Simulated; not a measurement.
# The complex V_N-V_Ga in GaN (F-43m) at charge −1

Aim: the structure, spin and electronic states of V_N-V_Ga in GaN (F-43m) with charge −1. The model is a cell of 54 host atoms with 1 N and 1 Ga taken out.

Method: plane-wave PAW DFT, r2SCAN; relaxation and single points of a defect supercell at fixed charge in a uniform background.

### Step 1. The starting structure

The cell holds 52 atoms: 26 Ga and 26 N. Its edges and angles: a = 9.542 Å, b = 9.542 Å, c = 9.542 Å, α = 60.0°, β = 60.0°, γ = 60.0°. It derives from GaN (space group F-43m). Nearest the centre at fractional (0.375, 0.375, 0.542): N24 at 2.45 Å, Ga43 at 2.45 Å, Ga31 at 2.45 Å, N12 at 2.45 Å, Ga27 at 2.45 Å, N28 at 2.45 Å, Ga45 at 3.33 Å, N22 at 3.33 Å. The cell carries charge −1.

Structure file:

```xyz
52
Lattice="0.0000 6.7473 6.7473 6.7473 0.0000 6.7473 6.7473 6.7473 0.0000" Properties=species:S:1:pos:R:3 pbc="T T T"
Ga    0.0000    0.0000    0.0000
N     1.1245    1.1245    1.1245
Ga    2.2491    2.2491    0.0000
N     3.3736    3.3736    1.1245
Ga    4.4982    4.4982    0.0000
N     5.6227    5.6227    1.1245
Ga    2.2491    0.0000    2.2491
N     3.3736    1.1245    3.3736
Ga    4.4982    2.2491    2.2491
N     5.6227    3.3736    3.3736
Ga    6.7473    4.4982    2.2491
N     7.8718    5.6227    3.3736
Ga    4.4982    0.0000    4.4982
N     5.6227    1.1245    5.6227
Ga    6.7473    2.2491    4.4982
N     7.8718    3.3736    5.6227
Ga    8.9964    4.4982    4.4982
N    10.1209    5.6227    5.6227
Ga    0.0000    2.2491    2.2491
N     1.1245    3.3736    3.3736
Ga    2.2491    4.4982    2.2491
N     3.3736    5.6227    3.3736
Ga    4.4982    6.7473    2.2491
N     5.6227    7.8718    3.3736
Ga    2.2491    2.2491    4.4982
N     3.3736    3.3736    5.6227
Ga    4.4982    4.4982    4.4982
N     7.8718    7.8718    5.6227
Ga    4.4982    2.2491    6.7473
N     5.6227    3.3736    7.8718
Ga    6.7473    4.4982    6.7473
N     7.8718    5.6227    7.8718
Ga    8.9964    6.7473    6.7473
N    10.1209    7.8718    7.8718
Ga    0.0000    4.4982    4.4982
N     1.1245    5.6227    5.6227
Ga    2.2491    6.7473    4.4982
N     3.3736    7.8718    5.6227
Ga    4.4982    8.9964    4.4982
N     5.6227   10.1209    5.6227
Ga    2.2491    4.4982    6.7473
N     3.3736    5.6227    7.8718
Ga    4.4982    6.7473    6.7473
N     5.6227    7.8718    7.8718
Ga    6.7473    8.9964    6.7473
N     7.8718   10.1209    7.8718
Ga    4.4982    4.4982    8.9964
N     5.6227    5.6227   10.1209
Ga    6.7473    6.7473    8.9964
N     7.8718    7.8718   10.1209
Ga    8.9964    8.9964    8.9964
N    10.1209   10.1209   10.1209
```

Screening for the image-charge correction: ε∞ = 6.00, ε0 = 10.56, computed on the host (DFPT, PBEsol, on the r2SCAN cell), and a cell off the functional's own equilibrium shifts the ionic part.

The cell's shortest repeat is 9.5 Å.

The run is spin-polarised, with the moment locked to 1 μB.

### Step 2. Relaxing the atoms, r2SCAN

Random displacements of about 0.05 Å break the site symmetry at the start, so that the relaxation can reach a distorted minimum if there is one. Forces are taken on a 2×2×2 shifted mesh. The cell holds 1 electron more than the neutral one, with a uniform background that keeps it neutral on the whole. The electron count is odd, so at least one spin is unpaired; this run locks the moment at 1 μB.

The input, qm1_M1.relax/input.yaml:

```yaml
crystal:
  lattice:
    - [0.0, 2.24909694, 2.24909694]
    - [2.24909694, 0.0, 2.24909694]
    - [2.24909694, 2.24909694, 0.0]
  atoms:
    - { symbol: Ga, position: [0.0, 0.0, 0.0] }
    - { symbol: "N", position: [0.25, 0.25, 0.25] }
  supercell: [3, 3, 3]
  defects: [{ vacancy: 27 }, { vacancy: 28 }]
total_charge: -1
basis:
  ecutwfc: 500
  xc_grid: 2
hamiltonian:
  xc: r2scan
  pseudopotentials: { kind: paw, paw: { folder: soft_1 } }
kpoints:
  mp_grid: { grid: [2, 2, 2], shift: [0.5, 0.5, 0.5] }
magnetization:
  spin_polarized: true
  initial_magnetization: 1
  spin_locking: { lock_magnetization: hard }
scf:
  occupations: { method: fixed }
  max_iter: 80
output:
  forces: true
  charged_corrections:
    epsilon: 6.0
    static_epsilon: 10.56
    defect_position: [0.375, 0.375, 0.541667]
relax:
  f_tol: 0.02
  max_steps: 80
  random_displacement: { amplitude: 0.05, seed: 7971 }
checkpoint:
  write: "../qm1_M1.relax.run"
  compress: false
  write_wavefunctions: true
  write_every: 100000
```

Command:

```console
dft run input.yaml --threads 8 --pin off --max-ram 15073MiB --backend cpu --events-out ev --progress --plain --runs-dir out
```

Numbers of over 12 decimals in the logs are rounded to 6 here.

The program printed:

```text
[... repeated set-up lines and file paths are left out, and long positions are rounded to six places ...]
Warning: This run holds its total moment fixed (magnetization.spin_locking.lock_magnetization: hard) and mixes its density by anderson or broyden (scf.mixing.algorithm, typed or taken by auto). [...]
Engine: dft, aarch64-unknown-linux-gnu
Pseudopotentials: kind: paw
Pseudopotential: Ga, paw, valence charge 13, recommended cutoff 500 eV (meta_gga), soft_1/Ga.paw
Pseudopotential: N, paw, valence charge 5, recommended cutoff 500 eV (meta_gga), soft_1/N.paw
Functional definition: r2SCAN
  parameter k0 = 0.174
  parameter k1 = 0.065
  parameter a1 = 4.9479
  exchange = r2scan_x(k0 = k0, k1 = k1, a1 = a1)
  correlation = r2scan_c
Crystal: 52 atoms, lattice volume = 614.353 Å³
Basis set: ecut = 500 eV, 15593 PW (Γ), exchange–correlation on 144×144×144 points (8 copies of the dense FFT grid, shifted against one another)
Bands: 287, of which v1, the nominal top of the filled ones, is band 235 counted from 1 (234 counted from 0)
Symmetry: 1 space group operations
k-points: 4 of 8 (time reversal used)
Non-local potential: Ga, projectors of the file, l = 0: 2, l = 1: 2, l = 2: 3, l = 3: 1
Non-local potential: N, projectors of the file, l = 0: 2, l = 1: 2, l = 2: 1
PAW form: soft (Blöchl's): semilocal exchange-correlation on the pseudo side does not see the compensation charge
PAW frozen core: Ga, regenerated for the run's functional (the file was generated under x = pbe(κ = 0.804, μ = 0.219515), c = pbe(β = 0.066725))
PAW frozen core: N, regenerated for the run's functional (the file was generated under x = pbe(κ = 0.804, μ = 0.219515), c = pbe(β = 0.066725))
PAW one-centre angular grid: Ga, 590 points (default); XC on 160 Gauss nodes
PAW one-centre angular grid: N, 302 points (default); XC on 160 Gauss nodes
Initial density: superposition of atomic densities (chi_scale 0.1, normalization cell, long waves kept (reshape's long-wave potential 0.20 eV rms))
Starting moments: Σ|m| = 1 μB on 52 of 52 sites
Initial wavefunctions: pseudopotential atomic-orbital guess
Functional: x = r2scan, c = r2scan; τ floored in thin density (d = 2e-4 eV/Å³)
SCF iter   1: F=—  HF=-108577.441897 eV  |F-HF|=—  |Δ(HF+E_count)|=         —  Δρ=5.44e-2 (↑5.25e-2 ↓5.44e-2)  dr2=6.21e1  dr2_τ=1.83e0  dr2_m=5.92e-2  M=1.000 μB ∫|m|=1.056 μB  β_m=1.20  ethr=3.10e-3  ⟨swp⟩=4.0  Hψ=6078  notcnv=0  defer=386
preconditioner: auto → Resta (q_TF=auto, 2.608 Å⁻¹)  ε∞=4.5  [insulator: Δε(μ)=0.094 eV  Ē_g=17.427 eV  n_scr=168 (ndim 8)  ℏωp=32.4 eV  f_vac=0.006  ε∞_Penn≈4.5]
spin=Collinear: Resta preconditioning applied to the charge; magnetization (m = ρ↑ − ρ↓) channel mixes plain (no charge-response kernel on spin).
SCF iter   2: F=—  HF=-108568.222297 eV  |F-HF|=—  |Δ(HF+E_count)|=    9.22e0  Δρ=3.42e-2 (↑3.42e-2 ↓3.35e-2)  dr2=2.09e1  dr2_τ=1.02e-1  dr2_m=3.58e-2  M=1.000 μB ∫|m|=1.163 μB  β_m=1.20  ethr=3.10e-3  ⟨swp⟩=2.0  Hψ=4327  notcnv=0  defer=391  κ⁻¹=1.0e0(r=1)
SCF iter   3: F=—  HF=-108567.449203 eV  |F-HF|=—  |Δ(HF+E_count)|=   7.73e-1  Δρ=1.81e-2 (↑1.66e-2 ↓1.81e-2)  dr2=4.37e0  dr2_τ=2.61e-2  dr2_m=4.08e-2  M=1.000 μB ∫|m|=1.256 μB  β_m=1.20  ethr=3.10e-3  ⟨swp⟩=2.1  Hψ=2740  notcnv=0  defer=399  κ⁻¹=8.3e-2(r=2)
SCF iter   4: F=—  HF=-108567.548434 eV  |F-HF|=—  |Δ(HF+E_count)|=   9.92e-2  Δρ=1.08e-2 (↑1.08e-2 ↓1.06e-2)  dr2=1.76e0  dr2_τ=1.32e-2  dr2_m=5.34e-3  M=1.000 μB ∫|m|=1.263 μB  β_m=1.20  ethr=9.32e-4  ⟨swp⟩=2.0  Hψ=2571  notcnv=0  defer=401  κ⁻¹=2.4e-2(r=3)
SCF iter   5: F=—  HF=-108567.556061 eV  |F-HF|=—  |Δ(HF+E_count)|=   7.63e-3  Δρ=4.72e-3 (↑3.85e-3 ↓4.72e-3)  dr2=3.38e-1  dr2_τ=5.08e-3  dr2_m=1.61e-2  M=1.000 μB ∫|m|=1.275 μB  β_m=1.20  ethr=3.74e-4  ⟨swp⟩=2.0  Hψ=3101  notcnv=0  defer=404  κ⁻¹=7.2e-3(r=4)
SCF iter   6: F=—  HF=-108567.592290 eV  |F-HF|=—  |Δ(HF+E_count)|=   3.62e-2  Δρ=5.27e-3 (↑2.15e-3 ↓5.27e-3)  dr2=3.91e-1  dr2_τ=3.25e-3  dr2_m=2.63e-2  M=1.000 μB ∫|m|=1.270 μB  β_m=1.20  ethr=7.21e-5  ⟨swp⟩=2.0  Hψ=3703  notcnv=0  defer=404  κ⁻¹=1.0e-3(r=5)
SCF iter   7: F=—  HF=-108567.591485 eV  |F-HF|=—  |Δ(HF+E_count)|=   8.05e-4  Δρ=4.68e-3 (↑2.14e-3 ↓4.68e-3)  dr2=3.33e-1  dr2_τ=2.43e-3  dr2_m=1.85e-2  M=1.000 μB ∫|m|=1.268 μB  β_m=1.20  ethr=7.21e-5  ⟨swp⟩=1.6  Hψ=2072  notcnv=0  defer=379  κ⁻¹=8.7e-5(r=6)
SCF iter   8: F=—  HF=-108567.589047 eV  |F-HF|=—  |Δ(HF+E_count)|=   2.44e-3  Δρ=3.42e-3 (↑1.26e-3 ↓3.42e-3)  dr2=1.09e-1  dr2_τ=2.36e-3  dr2_m=1.73e-2  M=1.000 μB ∫|m|=1.261 μB  β_m=1.20  ethr=7.09e-5  ⟨swp⟩=2.8  Hψ=3644  notcnv=0  defer=404  κ⁻¹=1.6e-5(r=7)
SCF iter   9: F=—  HF=-108567.597003 eV  |F-HF|=—  |Δ(HF+E_count)|=   7.96e-3  Δρ=1.79e-3 (↑1.02e-3 ↓1.79e-3)  dr2=3.53e-2  dr2_τ=4.51e-4  dr2_m=3.22e-3  M=1.000 μB ∫|m|=1.257 μB  β_m=1.20  ethr=2.33e-5  ⟨swp⟩=2.4  Hψ=4004  notcnv=0  defer=404  κ⁻¹=1.1e-5(r=8)
SCF iter  10: F=—  HF=-108567.601269 eV  |F-HF|=—  |Δ(HF+E_count)|=   4.27e-3  Δρ=7.62e-4 (↑6.40e-4 ↓7.62e-4)  dr2=6.10e-3  dr2_τ=7.01e-5  dr2_m=2.80e-4  M=1.000 μB ∫|m|=1.255 μB  β_m=1.20  ethr=7.52e-6  ⟨swp⟩=2.0  Hψ=3703  notcnv=0  defer=404  κ⁻¹=1.7e-5(r=8)
SCF iter  11: F=—  HF=-108567.603309 eV  |F-HF|=—  |Δ(HF+E_count)|=   2.04e-3  Δρ=5.15e-4 (↑4.36e-4 ↓5.15e-4)  dr2=3.06e-3  dr2_τ=2.46e-5  dr2_m=1.16e-4  M=1.000 μB ∫|m|=1.254 μB  β_m=1.20  ethr=1.30e-6  ⟨swp⟩=2.0  Hψ=3715  notcnv=0  defer=404  κ⁻¹=1.1e-4(r=8)
SCF iter  12: F=—  HF=-108567.603916 eV  |F-HF|=—  |Δ(HF+E_count)|=   6.07e-4  Δρ=1.97e-4 (↑1.73e-4 ↓1.97e-4)  dr2=4.41e-4  dr2_τ=7.74e-6  dr2_m=2.96e-5  M=1.000 μB ∫|m|=1.254 μB  β_m=1.20  ethr=6.52e-7  ⟨swp⟩=2.5  Hψ=3630  notcnv=0  defer=404  κ⁻¹=1.3e-4(r=8)
SCF iter  13: F=—  HF=-108567.603952 eV  |F-HF|=—  |Δ(HF+E_count)|=   3.53e-5  Δρ=6.75e-5 (↑5.47e-5 ↓6.75e-5)  dr2=4.53e-5  dr2_τ=6.54e-7  dr2_m=3.15e-6  M=1.000 μB ∫|m|=1.254 μB  β_m=1.20  ethr=9.39e-8  ⟨swp⟩=2.0  Hψ=3650  notcnv=0  defer=404  κ⁻¹=3.9e-5(r=8)
SCF iter  14: F=—  HF=-108567.603992 eV  |F-HF|=—  |Δ(HF+E_count)|=   4.00e-5  Δρ=4.02e-5 (↑4.02e-5 ↓4.00e-5)  dr2=1.62e-5  dr2_τ=1.79e-7  dr2_m=1.17e-7  M=1.000 μB ∫|m|=1.253 μB  β_m=1.20  ethr=9.66e-9  ⟨swp⟩=2.5  Hψ=3617  notcnv=0  defer=404  κ⁻¹=8.4e-6(r=8)
SCF iter  15: F=—  HF=-108567.604032 eV  |F-HF|=—  |Δ(HF+E_count)|=   4.04e-5  Δρ=2.22e-5 (↑2.09e-5 ↓2.22e-5)  dr2=5.38e-6  dr2_τ=5.26e-8  dr2_m=1.70e-7  M=1.000 μB ∫|m|=1.253 μB  β_m=1.20  ethr=2.13e-9  ⟨swp⟩=3.5  Hψ=6110  notcnv=0  κ⁻¹=2.3e-6(r=8)
[...]
SCF iter   5: F=—  HF=-108569.450538 eV  |F-HF|=—  |Δ(HF+E_count)|=   9.47e-6  Δρ=6.25e-5 (↑5.63e-5 ↓6.25e-5)  dr2=5.01e-5  dr2_τ=2.82e-7  dr2_m=7.71e-7  M=1.000 μB ∫|m|=1.234 μB  β_m=1.20  ethr=2.37e-8  ⟨swp⟩=2.0  Hψ=3625  notcnv=0  defer=382  κ⁻¹=7.4e-3(r=4)
SCF iter   6: F=—  HF=-108569.450497 eV  |F-HF|=—  |Δ(HF+E_count)|=   4.03e-5  Δρ=2.99e-5 (↑2.17e-5 ↓2.99e-5)  dr2=1.05e-5  dr2_τ=2.96e-7  dr2_m=1.44e-6  M=1.000 μB ∫|m|=1.234 μB  β_m=1.20  ethr=1.07e-8  ⟨swp⟩=2.0  Hψ=3606  notcnv=0  defer=382  κ⁻¹=4.8e-3(r=5)
SCF iter   7: F=—  HF=-108569.450502 eV  |F-HF|=—  |Δ(HF+E_count)|=   4.47e-6  Δρ=4.25e-5 (↑1.38e-5 ↓4.25e-5)  dr2=2.11e-5  dr2_τ=3.15e-7  dr2_m=2.34e-6  M=1.000 μB ∫|m|=1.234 μB  β_m=1.20  ethr=2.24e-9  ⟨swp⟩=2.0  Hψ=3606  notcnv=0  defer=382  κ⁻¹=1.1e-3(r=6)
SCF iter   8: F=—  HF=-108569.450502 eV  |F-HF|=—  |Δ(HF+E_count)|=   1.65e-7  Δρ=2.51e-5 (↑1.23e-5 ↓2.51e-5)  dr2=9.24e-6  dr2_τ=1.02e-7  dr2_m=7.07e-7  M=1.000 μB ∫|m|=1.234 μB  β_m=1.20  ethr=2.24e-9  ⟨swp⟩=2.0  Hψ=3606  notcnv=0  defer=382  κ⁻¹=4.1e-4(r=7)
SCF iter   9: F=—  HF=-108569.450502 eV  |F-HF|=—  |Δ(HF+E_count)|=   6.03e-7  Δρ=1.48e-5 (↑8.90e-6 ↓1.48e-5)  dr2=3.14e-6  dr2_τ=3.45e-8  dr2_m=2.20e-7  M=1.000 μB ∫|m|=1.234 μB  β_m=1.20  ethr=1.97e-9  ⟨swp⟩=2.0  Hψ=3621  notcnv=0  defer=382  κ⁻¹=6.7e-5(r=8)
SCF iter  10: F=—  HF=-108569.450502 eV  |F-HF|=—  |Δ(HF+E_count)|=   1.38e-8  Δρ=4.41e-6 (↑2.83e-6 ↓4.41e-6)  dr2=2.32e-7  dr2_τ=3.62e-9  dr2_m=2.10e-8  M=1.000 μB ∫|m|=1.234 μB  β_m=1.20  ethr=6.70e-10  ⟨swp⟩=2.0  Hψ=3606  notcnv=0  defer=382  κ⁻¹=4.7e-5(r=8)
SCF iter  11: F=-108569.450502 eV  HF=-108569.450502 eV  |F-HF|=6.46e-8  |Δ(HF+E_count)|=   2.80e-8  Δρ=1.31e-6 (↑1.24e-6 ↓1.31e-6)  dr2=3.05e-8  dr2_τ=2.78e-10  dr2_m=2.47e-10  M=1.000 μB ∫|m|=1.234 μB  ethr=2.13e-11  ⟨swp⟩=3.9  Hψ=6095  notcnv=0
SCF 6 converged in 11 iterations: F = -108569.450502 eV  dr2 = 3.05e-8
relax step   6: F+E_penalty+E_count = -108569.45050225 eV  Δ(F+E_penalty+E_count) = -8.176e-4 eV  max|allowed force component| = 3.681e-3 eV/Å  Δτ_max = 0.0042 Å  (11 SCF iters, accepted)
NSCF: frozen V_eff on 4 k-points
the band table was solved once a step of the walk had ended and its energy, with any forces and stress, was formed, with the checks that follow a solve (9143 applications of the Hamiltonian). They found nothing against the state; [...]
iter 1 solved again at ethr=6.52e-12 eV; its pass at ethr=3.10e-3 eV (dr2=3.06e-8 eV) is discarded
SCF iter   1: F=—  HF=-108569.450502 eV  |F-HF|=—  |Δ(HF+E_count)|=         —  Δρ=1.31e-6 (↑1.24e-6 ↓1.31e-6)  dr2=3.05e-8  dr2_τ=2.77e-10  dr2_m=2.48e-10  M=1.000 μB ∫|m|=1.234 μB  β_m=1.20  ethr=6.52e-12  ⟨swp⟩=1.0  Hψ=6400  notcnv=0
SCF iter   2: F=-108569.450502 eV  HF=-108569.450502 eV  |F-HF|=3.67e-8  |Δ(HF+E_count)|=   3.50e-8  Δρ=9.71e-7 (↑9.56e-7 ↓9.71e-7)  dr2=1.86e-8  dr2_τ=1.16e-10  dr2_m=3.69e-11  M=1.000 μB ∫|m|=1.234 μB  ethr=6.51e-12  ⟨swp⟩=2.6  Hψ=4258  notcnv=0
SCF 7 converged in 2 iterations: F = -108569.450502 eV  dr2 = 1.86e-8
NSCF: frozen V_eff on 4 k-points
the band table was solved once a step of the walk had ended and its energy, with any forces and stress, was formed, with the checks that follow a solve (7019 applications of the Hamiltonian). They found nothing against the state; [...]
SCF converged after 2 iterations
Stability not checked: this state was not tested for a lower state beside it, because the mixer in use, unlike msr1, does not test its closes by its own steps (another_mixer; see scf.mixing.algorithm and scf.lower_state_search)
Magnetization: 1.0000 μB (235.0000 up, 234.0000 down)
Absolute magnetization: 1.2346 μB (∫|ρ↑−ρ↓|, with the PAW one-centre terms)
Spin contamination: 0.0106 ħ² per cell (⟨S²⟩ above its minimum at these occupations)
Per-site moments (μB) at R_I (Å): [(5.581296154507205e-5, 0.801972), (-0.000697794, 0.798682), (-0.000205961, 0.798682), [... 49 left out ...]
Free energy (F): -108569.450502 eV
Harris-Foulkes:  -108569.450502 eV  (|F-HF|=3.67e-8)
Internal energy: -108569.450502 eV  (E = F + TS)
E sigma→0 (E₀):  -108569.450502 eV
Fermi energy:    9.668610 (↑ 9.165190, ↓ 9.668610) eV
--- Per-component energies (eV) ---
  E_band       = -657.420643
  E_kinetic    = 6252.930975
  E_local      = -38895.275242  (includes V_loc(G=0)·N_el)
  E_nonlocal   = -1381.139625
  E_hartree    = 24277.535442
  E_xc         = -3016.403834
  E_vxc        = -3647.682969  (∫ρ·V_xc dr)
  E_paw        = -55669.181279  (= ΣΔE_a)
  E_vpaw       = -11741.273716  (= ΣTr[D̂ρ^β])
  E_aug_tail   = 0.000517  (compensation charges beyond the density's cutoff)
  E_vtau       = 199.946556  (kinetic-family band-sum trace: ∫τ·v_τ [+ j·A + Jᵃ·Aᵃ] dr)
  E_ewald      = -40120.169073
  E_core_change = -17.748384  (= ΣΔE_core)
  E_smearing   = -0.000000  (= −TS)
  E_closure    = -0.000000  (closes the sum)
  E_deformation_potential = -17.417033  (in the stress; not in F)
  Σ components = -108569.450502   (vs F -108569.450502, Δ=0.00e0)
--- Forces (eV/Å), atoms counted from 1 ---
  atom   1  Ga     0.00076279     0.00108020    -0.00033532
  atom   2  N      0.00121117     0.00031750     0.00002909
  [... 7 atoms left out ...]
  atom  10  N     -0.00069751     0.00313297     0.00062297
  atom  11  Ga     0.00052894    -0.00102865    -0.00002067
  atom  12  N      0.00073139     0.00174830    -0.00030473
  [... 9 atoms left out ...]
  atom  22  N      0.00322479    -0.00012962     0.00125196
  atom  23  Ga    -0.00124043     0.00043958     0.00088405
  atom  24  N      0.00112567    -0.00030391    -0.00058751
  [... 2 atoms left out ...]
  atom  27  Ga    -0.00242609    -0.00328623    -0.00369260
  atom  28  N      0.00022404    -0.00028586    -0.00099508
  [... 2 atoms left out ...]
  atom  31  Ga    -0.00143189     0.00248385    -0.00093453
  [... 11 atoms left out ...]
  atom  43  Ga     0.00104162    -0.00152348     0.00140920
  [... 9 atoms left out ...]
  max |Σ_I F_I| component: 2.58e-3 eV/Å
--- Charged-cell corrections in eV (Makov–Payne, q = -1.000 e, ε = 10.560) ---
  F (periodic)     = -108569.450502  (uncorrected; the corrections below are reported, never added to it)
  E_corr1          = +0.231646  (monopole, q²α_M/2εL)
  F Makov-Payne    = -108569.218856  (F + E_corr1; no measured alignment; for a localised charge, not one spread in a band: unchecked)
  no potential alignment in this run, which stands beside a crystal: run the host's input off dft write-host-input, and read the two finished runs by dft place-levels (neither reads a slab, a wire or a sheet, whose cell leaves a vacuum)
--- Band table (eV; the first three rows and the last of 8) ---
  k-point 0 ↑: bands = ["-7.7938", "-7.3432", "-7.1855", "-7.1656", [... 279 left out ...] "18.1394", "18.3067", "18.4345", "18.8685"]
  k-point 1 ↑: bands = ["-7.6220", "-7.4593", "-7.3323", "-7.2299", [... 279 left out ...] "18.0112", "18.0322", "18.3622", "18.4562"]
  [... further k-points left out ...]
--- Relaxed structure (6 steps of the walk, 5 accepted, 0 SCFs on fresh bases) ---
  F+E_penalty+E_count = -108569.45050225 eV   max|allowed force component| = 3.681e-3 eV/Å
  atoms:
    - { symbol: Ga, position: [0.001423, 0.000660, -0.000900] }
    - { symbol: N, position: [0.083419, 0.082654, 0.085011] }
    [... 7 atoms left out ...]
    - { symbol: N, position: [0.087883, 0.416416, 0.415882] }
    - { symbol: Ga, position: [0.004051, 0.333190, 0.667354] }
    - { symbol: N, position: [0.066059, 0.421961, 0.756963] }
    [... 9 atoms left out ...]
    - { symbol: N, position: [0.417194, 0.087079, 0.415890] }
    - { symbol: Ga, position: [0.333970, 0.003254, 0.667372] }
    - { symbol: N, position: [0.422719, 0.065310, 0.756950] }
    [... 2 atoms left out ...]
    - { symbol: Ga, position: [0.340203, 0.339388, 0.333273] }
    - { symbol: N, position: [0.422323, 0.421545, 0.756056] }
    [... 2 atoms left out ...]
    - { symbol: Ga, position: [0.340576, 0.654275, 0.333552] }
    [... 11 atoms left out ...]
    - { symbol: Ga, position: [0.654961, 0.339809, 0.333592] }
    [... 9 atoms left out ...]
```

Run time: 7.5 min. Hardware: 8 threads of Arm Neoverse V2, shared host; peak memory 9.3 GiB; 54 min of CPU time.

Relaxation path:

```csv
step,energy less that of the first step (eV),largest force component (eV/Å)
1,0.0000,1.9897
2,-1.4201,0.9107
3,-1.8390,0.1349
4,-1.8456,0.0584
5,-1.8450,0.0825
6,-1.8465,0.0037
```

Relaxation step 5 was tried and not accepted.

The atoms that moved most (Å, from the sites as typed, ahead of the random displacement, the mean shift of all atoms taken out):

| atom | dx | dy | dz | length |
| --- | --- | --- | --- | --- |
| N12 | 0.083 | -0.074 | -0.087 | 0.141 |
| N24 | -0.074 | 0.083 | -0.087 | 0.141 |
| N28 | 0.074 | 0.074 | 0.065 | 0.124 |
| Ga43 | 0.046 | -0.082 | -0.041 | 0.102 |
| Ga31 | -0.082 | 0.046 | -0.040 | 0.102 |
| Ga27 | 0.041 | 0.041 | 0.081 | 0.100 |
| Ga33 | -0.029 | 0.012 | -0.033 | 0.045 |
| Ga45 | 0.012 | -0.029 | -0.033 | 0.045 |

The largest force component ends at 0.0037 eV/Å, within the tolerance of 0.02 eV/Å. The energy fell by 1.85 eV, counted from the randomly displaced start.

Neighbours of the ideal centre at the end:

```csv
atom,distance (Å)
Ga27,2.372
Ga31,2.374
Ga43,2.378
N28,2.573
N12,2.580
N24,2.584
Ga17,3.285
Ga11,3.289
Ga33,3.291
N10,3.292
Ga39,3.292
Ga23,3.292
N16,3.294
Ga45,3.294
N22,3.295
N38,3.301
```

(Part 1 of 2 ends here.)

[Logs are printed without paths, hosts, clocks, repeated set-up lines and the standing remarks that a program may print on its own settings, such as how far it seeks lower states.]

[Hosts, paths, dates, database ids (printed as entryN), source tags and the programs' standing remarks are cut or masked in the printed files.]

[A defect's name tells the site on which it was built; relaxed atoms can leave that site.]

[For some hosts the program warned that the k-mesh of the response run may be too coarse for force constants and the static dielectric constant; such warnings are not shown here.]
